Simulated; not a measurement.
# Formation energy and levels of the self-interstitial S_i (6-fold void) in MgSc2S4 (Fd-3m)

Wanted: the transition levels of a self-interstitial in MgSc2S4 (Fd-3m), from a cell of 56 host atoms with 1 S put in.

Main program and level: unnamed code; place-levels on PBEsol runs: charge-transition levels and formation energies with image-charge correction and potential alignment at the atomic sites.

### 1. Set-up

The cell holds 57 atoms: 8 Mg, 16 Sc and 33 S. Its edges and angles: a = 10.581 Å, b = 10.581 Å, c = 10.581 Å, α = 90.0°, β = 90.0°, γ = 90.0°. It derives from MgSc2S4 (space group Fd-3m). Nearest the centre at fractional (0.250, 0.250, 0.008): S57 at 0.00 Å, S49 at 2.30 Å, S29 at 2.30 Å, S25 at 2.30 Å, S53 at 2.30 Å, Sc21 at 2.34 Å, Sc17 at 2.34 Å, Mg5 at 2.56 Å.

Screening for the image-charge correction: ε∞ = 6.61, ε0 = 15.67, from a response run on this crystal (DFPT, PBEsol) at that run's own cell.

The cell's shortest repeat is 10.6 Å.

### 2. Charge states

Levels follow from differences of total energies between charge states, each relaxed by itself.

Random displacements of about 0.05 Å break the site symmetry at the start, so that the relaxation can reach a distorted minimum if there is one. Forces are taken at one point at (¼, ¼, ¼). The cell holds 2 electrons more than the neutral one, with a uniform background that keeps it neutral on the whole.

The sampling was tested on the host first: at the k-points planned (1x1x1 shifted 0.25 0.25 0.25) its energy lies 0.000 eV an atom from the dense-mesh value, under the bound of 0.02 eV set for this test; that bounds the host's error, not the defect's.

One state's input; the others differ in charge, spin, start and seed, and in occupations where the table says so.

Input file qm2.relax/input.yaml:

```yaml
crystal:
  lattice:
    - [10.58071308, 0.0, 0.0]
    - [0.0, 10.58071308, 0.0]
    - [0.0, 0.0, 10.58071308]
  atoms:
    - { symbol: Mg, position: [0.0, 0.0, 0.0] }
    - { symbol: Mg, position: [0.0, 0.5, 0.5] }
    - { symbol: Mg, position: [0.5, 0.0, 0.5] }
    - { symbol: Mg, position: [0.5, 0.5, 0.0] }
    - { symbol: Mg, position: [0.25, 0.25, 0.25] }
    - { symbol: Mg, position: [0.25, 0.75, 0.75] }
    - { symbol: Mg, position: [0.75, 0.25, 0.75] }
    - { symbol: Mg, position: [0.75, 0.75, 0.25] }
    - { symbol: Sc, position: [0.125, 0.125, 0.625] }
    - { symbol: Sc, position: [0.125, 0.625, 0.125] }
    - { symbol: Sc, position: [0.625, 0.125, 0.125] }
    - { symbol: Sc, position: [0.625, 0.625, 0.625] }
    - { symbol: Sc, position: [0.375, 0.375, 0.625] }
    - { symbol: Sc, position: [0.375, 0.875, 0.125] }
    - { symbol: Sc, position: [0.875, 0.375, 0.125] }
    - { symbol: Sc, position: [0.875, 0.875, 0.625] }
    - { symbol: Sc, position: [0.375, 0.125, 0.875] }
    - { symbol: Sc, position: [0.375, 0.625, 0.375] }
    - { symbol: Sc, position: [0.875, 0.125, 0.375] }
    - { symbol: Sc, position: [0.875, 0.625, 0.875] }
    - { symbol: Sc, position: [0.125, 0.375, 0.875] }
    - { symbol: Sc, position: [0.125, 0.875, 0.375] }
    - { symbol: Sc, position: [0.625, 0.375, 0.375] }
    - { symbol: Sc, position: [0.625, 0.875, 0.875] }
    - { symbol: S, position: [0.38308278, 0.11691722, 0.11691722] }
    - { symbol: S, position: [0.38308278, 0.61691722, 0.61691722] }
    - { symbol: S, position: [0.88308278, 0.11691722, 0.61691722] }
    - { symbol: S, position: [0.88308278, 0.61691722, 0.11691722] }
    - { symbol: S, position: [0.36691722, 0.36691722, 0.86691722] }
    - { symbol: S, position: [0.36691722, 0.86691722, 0.36691722] }
    - { symbol: S, position: [0.86691722, 0.36691722, 0.36691722] }
    - { symbol: S, position: [0.86691722, 0.86691722, 0.86691722] }
    - { symbol: S, position: [0.36691722, 0.13308278, 0.63308278] }
    - { symbol: S, position: [0.36691722, 0.63308278, 0.13308278] }
    - { symbol: S, position: [0.86691722, 0.13308278, 0.13308278] }
    - { symbol: S, position: [0.86691722, 0.63308278, 0.63308278] }
    - { symbol: S, position: [0.11691722, 0.11691722, 0.38308278] }
    - { symbol: S, position: [0.11691722, 0.61691722, 0.88308278] }
    - { symbol: S, position: [0.61691722, 0.11691722, 0.88308278] }
    - { symbol: S, position: [0.61691722, 0.61691722, 0.38308278] }
    - { symbol: S, position: [0.38308278, 0.38308278, 0.38308278] }
    - { symbol: S, position: [0.38308278, 0.88308278, 0.88308278] }
    - { symbol: S, position: [0.88308278, 0.38308278, 0.88308278] }
    - { symbol: S, position: [0.88308278, 0.88308278, 0.38308278] }
    - { symbol: S, position: [0.13308278, 0.36691722, 0.63308278] }
    - { symbol: S, position: [0.13308278, 0.86691722, 0.13308278] }
    - { symbol: S, position: [0.63308278, 0.36691722, 0.13308278] }
    - { symbol: S, position: [0.63308278, 0.86691722, 0.63308278] }
    - { symbol: S, position: [0.13308278, 0.13308278, 0.86691722] }
    - { symbol: S, position: [0.13308278, 0.63308278, 0.36691722] }
    - { symbol: S, position: [0.63308278, 0.13308278, 0.36691722] }
    - { symbol: S, position: [0.63308278, 0.63308278, 0.86691722] }
    - { symbol: S, position: [0.11691722, 0.38308278, 0.11691722] }
    - { symbol: S, position: [0.11691722, 0.88308278, 0.61691722] }
    - { symbol: S, position: [0.61691722, 0.38308278, 0.61691722] }
    - { symbol: S, position: [0.61691722, 0.88308278, 0.11691722] }
  supercell: [1, 1, 1]
  defects: [{ interstitial: { symbol: S, position: [0.25, 0.25, 0.007651] } }]
total_charge: -2
basis:
  ecutwfc: 420
  xc_grid: 2
hamiltonian:
  xc: pbesol
kpoints:
  mp_grid: { grid: [1, 1, 1], shift: [0.25, 0.25, 0.25] }
scf:
  occupations: { method: fixed }
  max_iter: 100
output:
  forces: true
  charged_corrections: { epsilon: 6.61, static_epsilon: 15.67 }
relax:
  f_tol: 0.02
  max_steps: 80
  random_displacement: { amplitude: 0.05, seed: 3831 }
checkpoint:
  write: "../qm2.relax.run"
  compress: false
  write_wavefunctions: true
  write_every: 100000
```

On the command line:

```bash
dft run input.yaml --threads 4 --pin off --max-ram 14131MiB --backend cpu --events-out ev --progress --plain --runs-dir out
```

Defect states can disperse in a cell of this size, so the energy is taken again at a 2×2×2 shifted mesh, on the relaxed structure.

The run of this state that the levels use, under PBEsol:

Input file qm2.point/input.yaml:

```yaml
crystal:
  checkpoint: "../qm2.relax.run"
  host: checkpoint
total_charge: -2
basis:
  ecutwfc: 420
  xc_grid: 2
hamiltonian:
  xc: pbesol
kpoints:
  mp_grid: { grid: [2, 2, 2], shift: [0.5, 0.5, 0.5] }
scf:
  occupations: { method: fermi_dirac, width: 0.01 }
  max_iter: 100
output:
  forces: true
  eigenvalues: true
  charged_corrections:
    epsilon: 6.61
    static_epsilon: 15.67
    defect_position: [0.25, 0.25, 0.007651]
  eigenstates: { localisation: true }
  populations: true
  band_densities: [{ bands: [v1, v1] }, { bands: [c1, c1] }]
  write_density: true
  write_potential: true
  volumetric_format: npy
checkpoint:
  read: "../qm2.relax.run"
  write: "../qm2.point.run"
  compress: false
  write_wavefunctions: false
  write_every: 100000
```

Relaxations under PBEsol at one point at (¼, ¼, ¼); times on 4 threads of Arm Neoverse V2, shared host:

| charge | moment (μB) | occupations | outcome | steps | largest displacement against the far atoms (Å) | time |
| --- | --- | --- | --- | --- | --- | --- |
| −2 | 0 | fixed | converged | 12 | 1.19 | 2 min |
| −1 | 1 | fixed | converged | 23 | 1.51 | 7.8 min |
| 0 | 0 | fixed | converged | 13 | 1.50 | 2.2 min |
| +1 | 1 | fixed | converged | 13 | 1.52 | 4.9 min |
| −2 | 2 | fixed | converged | 26 | 1.50 | 9.9 min |

Single points under PBEsol at a 2×2×2 shifted mesh; times on 4 threads of Arm Neoverse V2, shared host:

| charge | moment (μB) | occupations | outcome | time |
| --- | --- | --- | --- | --- |
| −2 | 0 | fermi-dirac | converged | 80 s |
| −1 | 1 | fermi-dirac | converged | 2.9 min |
| 0 | 0 | fermi-dirac | converged | 75 s |
| +1 | 1 | fermi-dirac | converged | 2.7 min |
| −2 | 2 | fermi-dirac | converged | 2.8 min |

Distances (Å) from S57 to the nearest atoms after relaxation with PBEsol:

| charge | moment (μB) | 1. | 2. | 3. | 4. | 5. | 6. |
| --- | --- | --- | --- | --- | --- | --- | --- |
| −2 | 0 | Mg 2.40 | Sc 2.50 | Sc 2.50 | Mg 2.51 | S 2.63 | S 2.77 |
| −2 | 2 | S 2.13 | Sc 2.51 | Mg 2.54 | Sc 2.61 | S 2.83 | S 3.24 |
| −1 | 1 | S 2.11 | Sc 2.52 | Mg 2.54 | Sc 2.62 | S 2.82 | S 3.23 |
| 0 | 0 | S 2.13 | Sc 2.52 | Mg 2.56 | Sc 2.61 | S 2.83 | S 3.24 |
| +1 | 1 | S 2.07 | Sc 2.58 | Mg 2.62 | Sc 2.78 | S 2.85 | S 3.14 |

### 3. Levels against the band edges, PBEsol

A charged cell interacts with its images and the background, and its potential has another zero than the host's. place-levels removes the first by a point-charge model, screened by the static dielectric constant since the ions have relaxed around the charge, and the second by comparing potentials at atoms far from the defect.

The host is a run of the defect-free crystal in the same cutoffs, grids and k-points, so that basis and sampling errors cancel in part in the differences. Its band edges come from a run of the primitive cell that searches the zone for them. Chemical potentials are energies per atom of S (S12 rings, Pnnm, not the stable S8 form), run with the same functional and cutoff.

Input file levels.point.yaml:

```yaml
host:
  run: host.point.run
  levels_from: { run: edges.point.run }
states: [qm2.point.run, qm1_M1.point.run, q0.point.run, qp1_M1.point.run, qm2_M2.point.run]
geometry_from:
  qm2.point.run: qm2.relax.run
  qm1_M1.point.run: qm1_M1.relax.run
  q0.point.run: q0.relax.run
  qp1_M1.point.run: qp1_M1.relax.run
  qm2_M2.point.run: qm2_M2.relax.run
  host.point.run: host.relax.run
chemical_potentials:
  S:
    energy: -884.879081
    dataset: "<sha256 of the dataset>"
epsilon: 6.61
static_epsilon: 15.67
vertical:
  - { from: qm2.point.run, to: qm2.point_neutral.run }
  - { from: qm1_M1.point.run, to: qm1_M1.point_neutral.run }
  - { from: qp1_M1.point.run, to: qp1_M1.point_neutral.run }
  - { from: qm2_M2.point.run, to: qm2_M2.point_neutral.run }
```

On the command line:

```bash
dft place-levels levels.point.yaml -- --threads 4 --pin off --max-ram 14131MiB
```

Numbers of over 12 decimals in the logs are rounded to 6 here.

What it wrote:

```text
[... repeated set-up lines and file paths are left out, and long positions are rounded to six places ...]
(+1/0) 0.031 eV above the valence edge, 1.433 eV under the conduction edge
(0/-1) 1.475 eV above the valence edge (+1.873 eV without the band-filling correction), in the conduction band
(-1/-2) 2.233 eV above the valence edge (+1.835 eV without the band-filling correction), in the conduction band
formation energy of charge +1: +0.974 eV with the Fermi level at the valence edge
formation energy of charge 0: +1.005 eV with the Fermi level at the valence edge
formation energy of charge -1: +2.480 eV with the Fermi level at the valence edge
formation energy of charge -2: +4.712 eV with the Fermi level at the valence edge
vertical -2 to 0: no energy, since no alignment is typed
  the change from vertical[0].from (qm2.point.run) to vertical[0].to (qm2.point_neutral.run): by its potential at epsilon 6.61 it stands at 0.354 0.355 0.066, with an rms radius of about 3.6 Å (1.9 1.9 2.4 Å across the planes of the cell's vectors); [...]
vertical -1 to 0: no energy, since no alignment is typed
  the change from vertical[1].from (qm1_M1.point.run) to vertical[1].to (qm1_M1.point_neutral.run): by its potential at epsilon 6.61 it is spread over the cell along a vector, with an rms radius of about 7.9 Å (3.5 4.8 5.1 Å across the planes of the cell's [...]
vertical +1 to 0: no energy, since no alignment is typed
  the change from vertical[2].from (qp1_M1.point.run) to vertical[2].to (qp1_M1.point_neutral.run): by its spins about the atoms it stands at 0.408 0.311 0.912, with an rms radius of about 3.1 Å (1.6 2.1 1.6 Å across the planes of the cell's vectors); [...]
vertical -2 to 0: no energy, since no alignment is typed
  the change from vertical[3].from (qm2_M2.point.run) to vertical[3].to (qm2_M2.point_neutral.run): by its potential at epsilon 6.61 it stands at 0.804 0.082 0.263, with an rms radius of about 6.9 Å (4.2 3.4 4.3 Å across the planes of the cell's vectors); [...]
  edges by pbesol of host.levels_from (edges.point.run), its mesh sampled to repeats of 37.41 Å (the valence edge +0.133 eV and the conduction edge -0.382 eV from those of the host's own run), gap 1.464 eV; the host is sampled to repeats of 29.93 Å
  the defect's cells are sampled to repeats of 29.93 Å, like sampling
  charge +1: -78386.9625 eV with its correction of +0.296 eV, at epsilon 15.67, aligned at sites: +0.1732 eV, mean over 29 atomic sites at or beyond 5.29 Å from the defect at [0.2500, 0.2500, 0.0077], with -0.000790 for the charge's moments and without [...]
  charge 0: +0.000 eV for its dipole among its images, +0.000 omitted
  charge -1: -78373.2059 eV with its correction of -0.146 eV, at epsilon 15.67, aligned at sites: +0.2697 eV, mean over 29 atomic sites at or beyond 5.29 Å from the defect at [0.2500, 0.2500, 0.0077], with -0.000534 for the charge's moments and without [...]
  charge -2: -78365.4440 eV with its correction of +0.030 eV, at epsilon 15.67, aligned at sites: +0.2313 eV, mean over 29 atomic sites at or beyond 5.29 Å from the defect at [0.2500, 0.2500, 0.0077], with -0.000678 for the charge's moments and without [...]
  charge -2: states[4] (qm2_M2.point.run) stands 0.266 eV higher, with a moment of 2.00 μB against 0.00
  states[4] (qm2_M2.point.run): levels filled in part (TS 0.003 eV): its energy is of no whole electron's
  of states[3] (qp1_M1.point.run): it parts from the run at its places by a charge that spreads by about 2.1 Å along one vector (1.8 Å or more is wide), by the spins about the atoms, where the cell does not tell a trapped carrier from a band state. [...]
  of states[2] (q0.point.run): its displacements don't fall off away from the defect: farther atoms stand 0.035 Å off the host's places. [...]
  of states[1] (qm1_M1.point.run): it parts from the run at its places by a charge that spreads by about 5.1 Å along one vector (1.8 Å or more is wide), by its potential at epsilon 6.61, taken for that of held ions (one typed too small widens it), where the [...]
  of states[0] (qm2.point.run): it parts from the run at its places by a charge that spreads by about 2.4 Å along one vector (1.8 Å or more is wide), by its potential at epsilon 6.61, taken for that of held ions (one typed too small widens it), where the cell [...]
  of states[4] (qm2_M2.point.run): it parts from the run at its places by a charge that spreads by about 4.3 Å along one vector (1.8 Å or more is wide), by its potential at epsilon 6.61, taken for that of held ions (one typed too small widens it), where the [...]
  of vertical[0].from (qm2.point.run): its displacements don't fall off away from the defect: farther atoms stand 0.04 Å off the host's places. [...]
  vertical[0].to (qm2.point_neutral.run): levels filled in part (TS 0.002 eV): its energy is of no whole electron's
  of vertical[0].to (qm2.point_neutral.run): its displacements don't fall off away from the defect: farther atoms stand 0.04 Å off the host's places. [...]
  of vertical[1].from (qm1_M1.point.run): its displacements don't fall off away from the defect: farther atoms stand 0.031 Å off the host's places. [...]
  of vertical[1].to (qm1_M1.point_neutral.run): its displacements don't fall off away from the defect: farther atoms stand 0.031 Å off the host's places. [...]
  of vertical[2].from (qp1_M1.point.run): its displacements don't fall off away from the defect: farther atoms stand 0.03 Å off the host's places. [...]
  of vertical[2].to (qp1_M1.point_neutral.run): its displacements don't fall off away from the defect: farther atoms stand 0.03 Å off the host's places. [...]
  vertical[3].from (qm2_M2.point.run): levels filled in part (TS 0.003 eV): its energy is of no whole electron's
  of vertical[3].from (qm2_M2.point.run): its displacements don't fall off away from the defect: farther atoms stand 0.035 Å off the host's places. [...]
  of vertical[3].to (qm2_M2.point_neutral.run): its displacements don't fall off away from the defect: farther atoms stand 0.035 Å off the host's places. [...]
```

Run time: 0.51 s. Hardware: 4 threads of Arm Neoverse V2, shared host.

Under PBEsol the gap is 1.46 eV, (+1/0) 0.03, (0/−1) 1.48 (outside the gap) (with band filling), (−1/−2) 2.23 (outside the gap) (with band filling) eV.

Levels between the charges placed, in eV above the valence top:

|  | gap (eV) | (+1/0) | (0/−1) | (−1/−2) |
| --- | --- | --- | --- | --- |
| PBEsol | 1.46 | 0.03 | 1.48 | 2.23 |

Corrections by state:

| charge | moment (μB) | image terms and alignment (eV) | band filling (eV) | ε used | over the lowest of its charge, as the program ranks them, band filling apart (eV) |
| --- | --- | --- | --- | --- | --- |
| +1 | 1.0 | 0.296 | - | 15.67 | 0.000 |
| 0 | 0.0 | 0.000 | - | - | 0.000 |
| −1 | 1.0 | -0.146 | -0.397 | 15.67 | 0.000 |
| −2 | 0.0 | 0.030 | - | 15.67 | 0.000 |
| −2 | 2.0 | -0.200 | - | 15.67 | 0.266 |

The charged structures listed were also run neutral, and place-levels reads from each pair, by the potential or the spins, how wide the charge is by which they differ; that can be the carrier of either run.

| charge | rms radius (Å) | spread where it is widest against the cell (Å) | wide from (Å) | reading |
| --- | --- | --- | --- | --- |
| +1 | 3.1 | 2.11 | 1.83 | wide |
| −1 | 7.9 | 5.11 | 1.83 | wide |
| −2 | 3.6 | 2.38 | 1.83 | wide |

The neutral runs of these pairs need not share the spin of the lowest neutral state, and very wide values only mean spread over the cell.

From the program's caveats on the states, each cut to its opening words:

- charge +1 (1 μB): it parts from the run at its places by a charge that spreads by about 2.1 Å along one vector (1.8 Å or more is wide), by the spins about the atoms, where the [...]
- charge +1 (1 μB): its displacements don't fall off away from the defect: farther atoms stand 0.03 Å off the host's places
- charge 0, −2 (2 μB): its displacements don't fall off away from the defect: farther atoms stand 0.035 Å off the host's places
- charge −1 (1 μB): it parts from the run at its places by a charge that spreads by about 5.1 Å along one vector (1.8 Å or more is wide), by its potential at epsilon 6.61, taken [...]
- charge −1 (1 μB): a band-filling correction moves a carrier to the host's band edge, which changes its energy by -0.397 eV
- charge −1 (1 μB): its displacements don't fall off away from the defect: farther atoms stand 0.031 Å off the host's places
- charge −2: it parts from the run at its places by a charge that spreads by about 2.4 Å along one vector (1.8 Å or more is wide), by its potential at epsilon 6.61, taken [...]
- charge −2: the far atoms show a dipole or second moment of the defect's charge, for which the correction takes or leaves out 0.064 eV: further moments aren't read, and [...]
- charge −2: its displacements don't fall off away from the defect: farther atoms stand 0.04 Å off the host's places
- charge −2 (2 μB): it parts from the run at its places by a charge that spreads by about 4.3 Å along one vector (1.8 Å or more is wide), by its potential at epsilon 6.61, taken [...]
- charge −2 (2 μB): its moments are held at its close (magnetization.spin_locking), by a field of 0.060 eV a Bohr magneton, and its energy and levels are of the state that this [...]

Formation energies (eV), elemental references (Δμ(S) = 0.00 eV):

| charge | Fermi level at the valence top | at the conduction bottom |
| --- | --- | --- |
| +1 | 0.97 | 2.44 |
| 0 | 1.00 | 1.00 |
| −1 | 2.48 | 1.02 |
| −2 | 4.71 | 1.79 |

(Continued in part 2 of 2.)

[Logs are printed without paths, hosts, clocks, repeated set-up lines and the standing remarks that a program may print on its own settings, such as how far it seeks lower states.]

[Hosts, paths, dates, database ids (printed as entryN), source tags and the programs' standing remarks are cut or masked in the printed files.]

[Where a table of states has a column of steps, it counts the stored structures, which are thinned; the runs took as many ionic steps or more.]

[A defect's name tells the site on which it was built; relaxed atoms can leave that site.]

[For some hosts the program warned that the k-mesh of the response run may be too coarse for force constants and the static dielectric constant; such warnings are not shown here.]
